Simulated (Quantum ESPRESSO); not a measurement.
# Strain and the band edges of K2Te

Wanted: volume and shear deformation potentials of K2Te, with elastic constants from the same runs. The cell was relaxed beforehand at this level; its volume lies 9.9 % under that of the starting entry.

Calculated with Quantum ESPRESSO 7.5; DFT LDA, scalar-relativistic, plane waves, GBRV ultrasoft pseudopotentials.

The database entry behind the starting cell differs from later determinations by our own check (0.1 to 0.3 % short, probably kX units), so it need not match the best structure at ambient conditions.

### Step 1. The starting structure

The structure is cubic, space group Fm-3m (No. 225). The conventional cell has a = 7.873 Å, b = 7.873 Å, c = 7.873 Å, α = 90.00°, β = 90.00°, γ = 90.00°. Nearest to K lie 4 Te at 3.41 Å. Te has 8 K at 3.41 Å nearest. Farther neighbours and most contacts between anions are not listed.

### Step 2. Ground state

The self-consistent density of the unstrained cell, on which its band runs build.

The input, scf.in:

```
&control
   calculation = 'scf'
   prefix = 'x'
   outdir = './tmp'
   pseudo_dir = './pseudo'
   tprnfor = .true.
   tstress = .true.
/
&system
   ibrav = 0
   nat = 3
   ntyp = 2
   ecutwfc = 40.0
   ecutrho = 240.0
   occupations = 'fixed'
   nbnd = 14
/
&electrons
   conv_thr = 1.0d-12
   mixing_beta = 0.7
   electron_maxstep = 100
/
ATOMIC_SPECIES
 K      39.0983  K.upf
 Te    127.6000  Te.upf
CELL_PARAMETERS angstrom
     0.000000000    3.936722228    3.936722228
     3.936722228    0.000000000    3.936722228
     3.936722228    3.936722228    0.000000000
ATOMIC_POSITIONS crystal
 K      0.250000000   0.250000000   0.250000000
 K      0.750000000   0.750000000   0.750000000
 Te     0.000000000   0.000000000   0.000000000
K_POINTS automatic
 6 6 6 0 0 0
```

The run is started by

```sh
$ OMP_NUM_THREADS=1 mpirun -n 4 pw.x -nk 4 -in scf.in > scf.out
```

Log:

```text
Program PWSCF v.7.5

     This program is part of the open-source Quantum ESPRESSO suite
     for quantum simulation of materials; please cite
         "P. Giannozzi et al., J. Phys.:Condens. Matter 21 395502 (2009);
         "P. Giannozzi et al., J. Phys.:Condens. Matter 29 465901 (2017);
         "P. Giannozzi et al., J. Chem. Phys. 152 154105 (2020);
     in publications or presentations arising from this work. More details at

     Message from routine setup:
[...]
Total force =     0.000000     Total SCF correction =     0.000000

     Computing stress (Cartesian axis) and pressure

          total   stress  (Ry/bohr**3)                   (kbar)     P=       -3.31
[...]
-0.00000000  -0.00002251  -0.00000000           -0.00       -3.31       -0.00
  -0.00000000  -0.00000000  -0.00002251           -0.00       -0.00       -3.31

     Writing all to output data dir ./tmp/x.save/ :
     XML data file, charge density, pseudopotentials, collected wavefunctions

   JOB DONE.
[key lines of the parts left out:]
!    total energy              =    -140.69374866 Ry
convergence has been achieved in  26 iterations
```

Wall time 14 s (4 MPI ranks of Arm Neoverse V2, shared host); peak memory 0.13 GiB.

Numbers from this step:

```yaml
free_energy: -1914.2360 eV
energy_per_atom: -638.0787 eV
volume_per_atom: 40.67 Å³
pressure: -0.331 GPa
gap_on_the_ground_state_mesh: 2.187 eV
```

At this level the gap is 2.19 eV on the k-mesh of the self-consistent run, which can miss the band edges.

### Step 3. Curvature at the band edges

The curvature is taken from levels at small steps around each extremum, in 13 directions and at two step lengths.

The input, bands.in:

```
&control
  verbosity = 'high'
   calculation = 'bands'
   prefix = 'x'
   outdir = './tmp'
   pseudo_dir = './pseudo'
/
&system
  nbnd = 21
   ibrav = 0
   nat = 3
   ntyp = 2
   ecutwfc = 40.0
   ecutrho = 240.0
   occupations = 'fixed'
/
&electrons
  diago_full_acc = .true.
  diago_thr_init = 1.0d-9
   conv_thr = 1.0d-12
   mixing_beta = 0.7
   electron_maxstep = 100
/
ATOMIC_SPECIES
 K      39.0983  K.upf
 Te    127.6000  Te.upf
CELL_PARAMETERS angstrom
     0.000000000    3.936722228    3.936722228
     3.936722228    0.000000000    3.936722228
     3.936722228    3.936722228    0.000000000
ATOMIC_POSITIONS crystal
 K      0.250000000   0.250000000   0.250000000
 K      0.750000000   0.750000000   0.750000000
 Te     0.000000000   0.000000000   0.000000000
K_POINTS crystal
 159
   0.000000000  0.000000000  0.000000000 1
   0.000000000  0.005012390  0.005012390 1
   0.005012390  0.000000000  0.005012390 1
   0.005012390  0.005012390  0.000000000 1
   0.003544295  0.003544295  0.007088591 1
  -0.003544295  0.003544295  0.000000000 1
   0.003544295  0.007088591  0.003544295 1
  -0.003544295  0.000000000  0.003544295 1
      [... 151 more points cut here ...]
```

The run is started by

```sh
$ OMP_NUM_THREADS=1 mpirun -n 4 pw.x -nk 4 -in bands.in > bands.out
```

Log:

```text
[banner, memory and clock lines left out]
Program PWSCF v.7.5

     Atomic positions and unit cell read from directory:
     ./tmp/x.save/

     Message from routine setup:
     using ibrav=0 with symmetry is DISCOURAGED, use correct ibrav instead

     G-vector sticks info

     bravais-lattice index     =            0
     lattice parameter (alat)  =      10.5208  a.u.
     unit-cell volume          =     823.4380 (a.u.)^3
     number of atoms/cell      =            3
     number of atomic types    =            2
     number of electrons       =        24.00
[...]
9.0214   9.0214   9.4648   9.4652   9.4652

          k =-0.0000 0.0071 0.0000 (  3527 PWs)   bands (ev):

[...]
9.0214   9.0214   9.4648   9.4652   9.4652

          k = 0.0000-0.0000 0.0071 (  3527 PWs)   bands (ev):

[...]
9.0214   9.0214   9.4648   9.4652   9.4652

     [... levels at further points cut ...]
          k = 0.0409-0.5571 0.4753 (  3518 PWs)   bands (ev):

   -26.7364 -26.7317 -10.6393 -10.5608 -10.5230 -10.4007 -10.3660 -10.3350
    -6.2012   1.5903   1.9115   2.2526   5.5768   6.9585   7.9125   8.0300
     8.4307   8.8658   9.8019   9.8983  10.6268

     XML data file, pseudopotentials, collected wavefunctions
```

Wall time 74 s (4 MPI ranks); peak memory 0.09 GiB.

Numbers from this step:

```yaml
gap: 2.186 eV
least_direct_gap_at_the_extrema: 2.303 eV
```

Principal masses from central differences at 0.008 and 0.03 1/Å; none where several bands meet, where no mass tensor could be fitted or where the gap at the point is too small for a parabola; 0.04 and 0.08 1/Å away from Γ, extrapolated to zero step, since the plane-wave count jumps with k. Band extrema:

```tsv
band	point	k1	k2	k3	valleys in the zone	degeneracy	E - E_VBM (eV)	direct gap there (eV)	m1 (m_e)	m2 (m_e)	m3 (m_e)	DOS mass of one valley (m_e)	conductivity mass (m_e)	non-parabolicity (1/eV)
conduction	Γ	0	0	0	1	1	2.186	2.303	0.279	0.279	0.279	0.279	0.279	-
conduction	X	0	-0.5	-0.5	3	1	2.959	2.963	0.642	0.936	0.936	0.826	0.812	-
valence	Γ-K 0.97	0	0.365	-0.365	12	1	0	3.307	2.78	15.5	22.5	9.9	6.4	-
```

The refined gap is 2.186 eV, within a few meV of the value on the ground-state mesh. Spin–orbit coupling is left out, and with these heavy atoms it can move the edges and change the masses.

### Step 4. Ground state of the strained cell: uniform, +1 %

Uniform scaling of the cell gives the volume potentials and the stiffness against it.

The cell differs from the one that the last finished run ended in (a 5.567 → 5.623 Å, b 5.567 → 5.623 Å, c 5.567 → 5.623 Å).

Changes to scf.in since step 2:

```diff
@@ -18,3 +18,3 @@
 &electrons
-   conv_thr = 1.0d-12
+   conv_thr = 1.0d-10
    mixing_beta = 0.7
@@ -26,5 +26,5 @@
 CELL_PARAMETERS angstrom
-     0.000000000    3.936722228    3.936722228
-     3.936722228    0.000000000    3.936722228
-     3.936722228    3.936722228    0.000000000
+     0.000000000    3.976089450    3.976089450
+     3.976089450    0.000000000    3.976089450
+     3.976089450    3.976089450    0.000000000
 ATOMIC_POSITIONS crystal
@@ -34,2 +34,2 @@
 K_POINTS automatic
- 6 6 6 0 0 0
+ 4 4 4 0 0 0
```

The run is started by

```sh
$ OMP_NUM_THREADS=1 mpirun -n 4 pw.x -nk 4 -in scf.in > scf.out
```

Log:

```text
[banner, memory and clock lines left out]
Program PWSCF v.7.5

     Message from routine setup:
     using ibrav=0 with symmetry is DISCOURAGED, use correct ibrav instead

     G-vector sticks info

     bravais-lattice index     =            0
     lattice parameter (alat)  =      10.6260  a.u.
     unit-cell volume          =     848.3890 (a.u.)^3
     number of atoms/cell      =            3
     number of atomic types    =            2
     number of electrons       =        24.00
[...]
atom    3 type  2   force =     0.00000000    0.00000000    0.00000000

     Total force =     0.000000     Total SCF correction =     0.000000

     Computing stress (Cartesian axis) and pressure

          total   stress  (Ry/bohr**3)                   (kbar)     P=       -8.16
[...]
0.00000000  -0.00005545   0.00000000            0.00       -8.16        0.00
   0.00000000   0.00000000  -0.00005545            0.00        0.00       -8.16

     XML data file, charge density, pseudopotentials, collected wavefunctions
[key lines of the parts left out:]
!    total energy              =    -140.69393598 Ry
convergence has been achieved in  14 iterations
```

It took 6.7 s on 4 MPI ranks; peak memory 0.22 GiB; 27 s of CPU time.

The run ends at a pressure of -0.82 GPa.

### Step 5. Strained cell: uniform, +1 %

The levels at the band extrema in this cell.

The input, bands.in:

```
&control
  verbosity = 'high'
   calculation = 'bands'
   prefix = 'x'
   outdir = './tmp'
   pseudo_dir = './pseudo'
/
&system
  nbnd = 18
   ibrav = 0
   nat = 3
   ntyp = 2
   ecutwfc = 40.0
   ecutrho = 240.0
   occupations = 'fixed'
/
&electrons
  diago_full_acc = .true.
  diago_thr_init = 1.0d-9
   conv_thr = 1.0d-10
   mixing_beta = 0.7
   electron_maxstep = 100
/
ATOMIC_SPECIES
 K      39.0983  K.upf
 Te    127.6000  Te.upf
CELL_PARAMETERS angstrom
     0.000000000    3.976089450    3.976089450
     3.976089450    0.000000000    3.976089450
     3.976089450    3.976089450    0.000000000
ATOMIC_POSITIONS crystal
 K      0.250000000   0.250000000   0.250000000
 K      0.750000000   0.750000000   0.750000000
 Te     0.000000000   0.000000000   0.000000000
K_POINTS crystal
 7
   0.000000000  0.000000000  0.000000000 1
   0.000000000 -0.365011137  0.365011137 1
  -0.365011137  0.000000000  0.365011137 1
  -0.365011137  0.365011137  0.000000000 1
  -0.365011137  0.269977726 -0.365011137 1
  -0.365011137 -0.365011137  0.269977726 1
   0.269977726 -0.365011137 -0.365011137 1
```

The run is started by

```sh
$ OMP_NUM_THREADS=1 mpirun -n 4 pw.x -nk 4 -in bands.in > bands.out
```

Log:

```text
[banner, memory and clock lines left out]
Program PWSCF v.7.5

     Atomic positions and unit cell read from directory:
     ./tmp/x.save/

     Message from routine setup:
     using ibrav=0 with symmetry is DISCOURAGED, use correct ibrav instead

     G-vector sticks info

     bravais-lattice index     =            0
     lattice parameter (alat)  =      10.6260  a.u.
     unit-cell volume          =     848.3890 (a.u.)^3
     number of atoms/cell      =            3
     number of atomic types    =            2
     number of electrons       =        24.00
[...]
-26.9765 -26.9723 -10.8539 -10.7736 -10.7633 -10.6250 -10.6185 -10.5780
[...]
8.0509   8.5505

          k = 0.5162-0.0000-0.5162 (  3618 PWs)   bands (ev):

[...]
8.0509   8.5505

          k = 0.5162-0.5162 0.0000 (  3618 PWs)   bands (ev):

[...]
8.0509   8.5505

     [... levels at further points cut ...]
          k =-0.7071 0.1909 0.1909 (  3618 PWs)   bands (ev):

   -26.9765 -26.9723 -10.8539 -10.7736 -10.7633 -10.6250 -10.6185 -10.5780
    -6.3870   1.4200   1.7338   2.0707   5.3842   6.6745   7.7922   7.8546
     8.0509   8.5505

     XML data file, pseudopotentials, collected wavefunctions
```

Elapsed: 3.6 s, on 4 MPI ranks; peak memory 0.22 GiB.

From the highest filled level of the list; bands 1 to 12 are filled. Levels at the listed points:

```tsv
k1	k2	k3	band 10 (eV)	band 11 (eV)	band 12 (eV)	band 13 (eV)	band 14 (eV)	band 15 (eV)
0	0	0	-0.0962	-0.0962	-0.0962	2.122	4.847	4.847
0	-0.365	0.365	-0.6507	-0.3368	0	3.313	4.604	5.721
-0.365	0	0.365	-0.6507	-0.3368	0	3.313	4.604	5.721
-0.365	0.365	0	-0.6507	-0.3368	0	3.313	4.604	5.721
-0.365	0.27	-0.365	-0.6507	-0.3368	0	3.313	4.604	5.721
-0.365	-0.365	0.27	-0.6507	-0.3368	0	3.313	4.604	5.721
0.27	-0.365	-0.365	-0.6507	-0.3368	0	3.313	4.604	5.721
```

### Step 6. Ground state of the strained cell: uniform, -1 %

The same strain reversed: the difference of the two runs gives the linear term.

The cell differs from the one that the last finished run ended in (a 5.623 → 5.512 Å, b 5.623 → 5.512 Å, c 5.623 → 5.512 Å).

Changes to scf.in since step 4:

```diff
@@ -26,5 +26,5 @@
 CELL_PARAMETERS angstrom
-     0.000000000    3.976089450    3.976089450
-     3.976089450    0.000000000    3.976089450
-     3.976089450    3.976089450    0.000000000
+     0.000000000    3.897355006    3.897355006
+     3.897355006    0.000000000    3.897355006
+     3.897355006    3.897355006    0.000000000
 ATOMIC_POSITIONS crystal
```

The run is started by

```sh
$ OMP_NUM_THREADS=1 mpirun -n 4 pw.x -nk 4 -in scf.in > scf.out
```

Log:

```text
[banner, memory and clock lines left out]
Program PWSCF v.7.5

     Message from routine setup:
     using ibrav=0 with symmetry is DISCOURAGED, use correct ibrav instead

     G-vector sticks info

     bravais-lattice index     =            0
     lattice parameter (alat)  =      10.4156  a.u.
     unit-cell volume          =     798.9811 (a.u.)^3
     number of atoms/cell      =            3
     number of atomic types    =            2
     number of electrons       =        24.00
[...]
atom    3 type  2   force =     0.00000000    0.00000000    0.00000000

     Total force =     0.000000     Total SCF correction =     0.000000

     Computing stress (Cartesian axis) and pressure

          total   stress  (Ry/bohr**3)                   (kbar)     P=        2.44
[...]
0.00000000   0.00001658   0.00000000            0.00        2.44        0.00
   0.00000000   0.00000000   0.00001658            0.00        0.00        2.44

     XML data file, charge density, pseudopotentials, collected wavefunctions
[key lines of the parts left out:]
!    total energy              =    -140.69264993 Ry
convergence has been achieved in  24 iterations
```

Wall time 8.7 s (4 MPI ranks); peak memory 0.22 GiB.

The run ends at a pressure of 0.24 GPa.

### Step 7. Strained cell: uniform, -1 %

Changes to bands.in since step 5:

```diff
@@ -27,5 +27,5 @@
 CELL_PARAMETERS angstrom
-     0.000000000    3.976089450    3.976089450
-     3.976089450    0.000000000    3.976089450
-     3.976089450    3.976089450    0.000000000
+     0.000000000    3.897355006    3.897355006
+     3.897355006    0.000000000    3.897355006
+     3.897355006    3.897355006    0.000000000
 ATOMIC_POSITIONS crystal
```

The run is started by

```sh
$ OMP_NUM_THREADS=1 mpirun -n 4 pw.x -nk 4 -in bands.in > bands.out
```

Log:

```text
[banner, memory and clock lines left out]
Program PWSCF v.7.5

     Atomic positions and unit cell read from directory:
     ./tmp/x.save/

     Message from routine setup:
     using ibrav=0 with symmetry is DISCOURAGED, use correct ibrav instead

     G-vector sticks info

     bravais-lattice index     =            0
     lattice parameter (alat)  =      10.4156  a.u.
     unit-cell volume          =     798.9811 (a.u.)^3
     number of atoms/cell      =            3
     number of atomic types    =            2
     number of electrons       =        24.00
[...]
-26.4893 -26.4838 -10.4240 -10.3191 -10.3065 -10.1382 -10.1304 -10.0802
[...]
8.5022   9.1550

          k = 0.5162-0.0000-0.5162 (  3408 PWs)   bands (ev):

[...]
8.5022   9.1550

          k = 0.5162-0.5162 0.0000 (  3408 PWs)   bands (ev):

[...]
8.5022   9.1550

     [... levels at further points cut ...]
          k =-0.7071 0.1909 0.1909 (  3408 PWs)   bands (ev):

   -26.4893 -26.4838 -10.4240 -10.3191 -10.3065 -10.1382 -10.1304 -10.0802
    -6.0008   1.7576   2.1060   2.4584   5.7539   7.1750   8.2593   8.4324
     8.5022   9.1550

     XML data file, pseudopotentials, collected wavefunctions
```

Run time: 3.6 s. Hardware: 4 MPI ranks; peak memory 0.22 GiB.

From the highest filled level of the list; bands 1 to 12 are filled. Levels at the listed points:

```tsv
k1	k2	k3	band 10 (eV)	band 11 (eV)	band 12 (eV)	band 13 (eV)	band 14 (eV)	band 15 (eV)
0	0	0	-0.1417	-0.1417	-0.1417	2.25	4.835	4.835
0	-0.365	0.365	-0.7008	-0.3524	0	3.296	4.717	5.801
-0.365	0	0.365	-0.7008	-0.3524	0	3.296	4.717	5.801
-0.365	0.365	0	-0.7008	-0.3524	0	3.296	4.717	5.801
-0.365	0.27	-0.365	-0.7008	-0.3524	0	3.296	4.717	5.801
-0.365	-0.365	0.27	-0.7008	-0.3524	0	3.296	4.717	5.801
0.27	-0.365	-0.365	-0.7008	-0.3524	0	3.296	4.717	5.801
```

### Step 8. Ground state of the strained cell: along z, +1 %

A stretch along z lowers the symmetry: it can split degenerate edges and shift valleys on the z axis against those on x and y.

The cell differs from the one that the last finished run ended in (a 5.512 → 5.595 Å, b 5.512 → 5.595 Å, c 5.512 → 5.567 Å, γ 60.0 → 59.7°).

Changes to scf.in since step 6:

```diff
@@ -26,5 +26,5 @@
 CELL_PARAMETERS angstrom
-     0.000000000    3.897355006    3.897355006
-     3.897355006    0.000000000    3.897355006
-     3.897355006    3.897355006    0.000000000
+     0.000000000    3.936722228    3.976089450
+     3.936722228    0.000000000    3.976089450
+     3.936722228    3.936722228    0.000000000
 ATOMIC_POSITIONS crystal
```

The run is started by

```sh
$ OMP_NUM_THREADS=1 mpirun -n 4 pw.x -nk 4 -in scf.in > scf.out
```

Log:

```text
[banner, memory and clock lines left out]
Program PWSCF v.7.5

     Message from routine setup:
     using ibrav=0 with symmetry is DISCOURAGED, use correct ibrav instead

     G-vector sticks info

     bravais-lattice index     =            0
     lattice parameter (alat)  =      10.5735  a.u.
     unit-cell volume          =     831.6724 (a.u.)^3
     number of atoms/cell      =            3
     number of atomic types    =            2
     number of electrons       =        24.00
[...]
atom    3 type  2   force =    -0.00000000    0.00000000    0.00000000

     Total force =     0.000000     Total SCF correction =     0.000000

     Computing stress (Cartesian axis) and pressure

          total   stress  (Ry/bohr**3)                   (kbar)     P=       -5.01
[...]
-0.00000000  -0.00003061   0.00000000           -0.00       -4.50        0.00
   0.00000000   0.00000000  -0.00004089            0.00        0.00       -6.02

     XML data file, charge density, pseudopotentials, collected wavefunctions
[key lines of the parts left out:]
!    total energy              =    -140.69383921 Ry
convergence has been achieved in  16 iterations
```

Run time: 10 s. Hardware: 4 MPI ranks; peak memory 0.22 GiB; 41 s of CPU time.

The run ends at a pressure of -0.50 GPa.

### Step 9. Strained cell: along z, +1 %

Changes to bands.in since step 7:

```diff
@@ -27,5 +27,5 @@
 CELL_PARAMETERS angstrom
-     0.000000000    3.897355006    3.897355006
-     3.897355006    0.000000000    3.897355006
-     3.897355006    3.897355006    0.000000000
+     0.000000000    3.936722228    3.976089450
+     3.936722228    0.000000000    3.976089450
+     3.936722228    3.936722228    0.000000000
 ATOMIC_POSITIONS crystal
```

The run is started by

```sh
$ OMP_NUM_THREADS=1 mpirun -n 4 pw.x -nk 4 -in bands.in > bands.out
```

Log:

```text
[banner, memory and clock lines left out]
Program PWSCF v.7.5

     Atomic positions and unit cell read from directory:
     ./tmp/x.save/

     Message from routine setup:
     using ibrav=0 with symmetry is DISCOURAGED, use correct ibrav instead

     G-vector sticks info

     bravais-lattice index     =            0
     lattice parameter (alat)  =      10.5735  a.u.
     unit-cell volume          =     831.6724 (a.u.)^3
     number of atoms/cell      =            3
     number of atomic types    =            2
     number of electrons       =        24.00
[...]
-26.8170 -26.8134 -10.7164 -10.6267 -10.6098 -10.4655 -10.4588 -10.4149
[...]
8.2060   8.7424

          k = 0.5188-0.0000-0.5137 (  3541 PWs)   bands (ev):

[...]
8.2060   8.7424

          k = 0.5188-0.5188 0.0000 (  3546 PWs)   bands (ev):

[...]
8.1874   8.7641

     [... levels at further points cut ...]
          k =-0.7107 0.1919 0.1900 (  3541 PWs)   bands (ev):

   -26.8170 -26.8134 -10.7164 -10.6267 -10.6098 -10.4655 -10.4588 -10.4149
    -6.2628   1.5340   1.8515   2.1900   5.5046   6.8256   7.9320   8.0648
     8.2060   8.7424

     XML data file, pseudopotentials, collected wavefunctions
```

Wall time 3.6 s (4 MPI ranks); peak memory 0.22 GiB.

From the highest filled level of the list; bands 1 to 12 are filled. Levels at the listed points:

```tsv
k1	k2	k3	band 10 (eV)	band 11 (eV)	band 12 (eV)	band 13 (eV)	band 14 (eV)	band 15 (eV)
0	0	0	-0.1298	-0.1176	-0.1176	2.152	4.811	4.854
0	-0.365	0.365	-0.6733	-0.3558	-0.0173	3.297	4.618	5.725
-0.365	0	0.365	-0.6733	-0.3558	-0.0173	3.297	4.618	5.725
-0.365	0.365	0	-0.6886	-0.3494	0	3.298	4.655	5.763
-0.365	0.27	-0.365	-0.6733	-0.3558	-0.0173	3.297	4.618	5.725
-0.365	-0.365	0.27	-0.6886	-0.3494	0	3.298	4.655	5.763
0.27	-0.365	-0.365	-0.6733	-0.3558	-0.0173	3.297	4.618	5.725
```

(Continued in part 2 of 2.)

[Launcher and loader lines and one remark on files are left out of these logs.]

[Logs are printed without paths, hosts, clocks, repeated set-up lines and the standing remarks that a program may print on its own settings, such as how far it seeks lower states.]

[Hosts, paths, dates, database ids (printed as entryN), source tags and the programs' standing remarks are cut or masked in the printed files.]
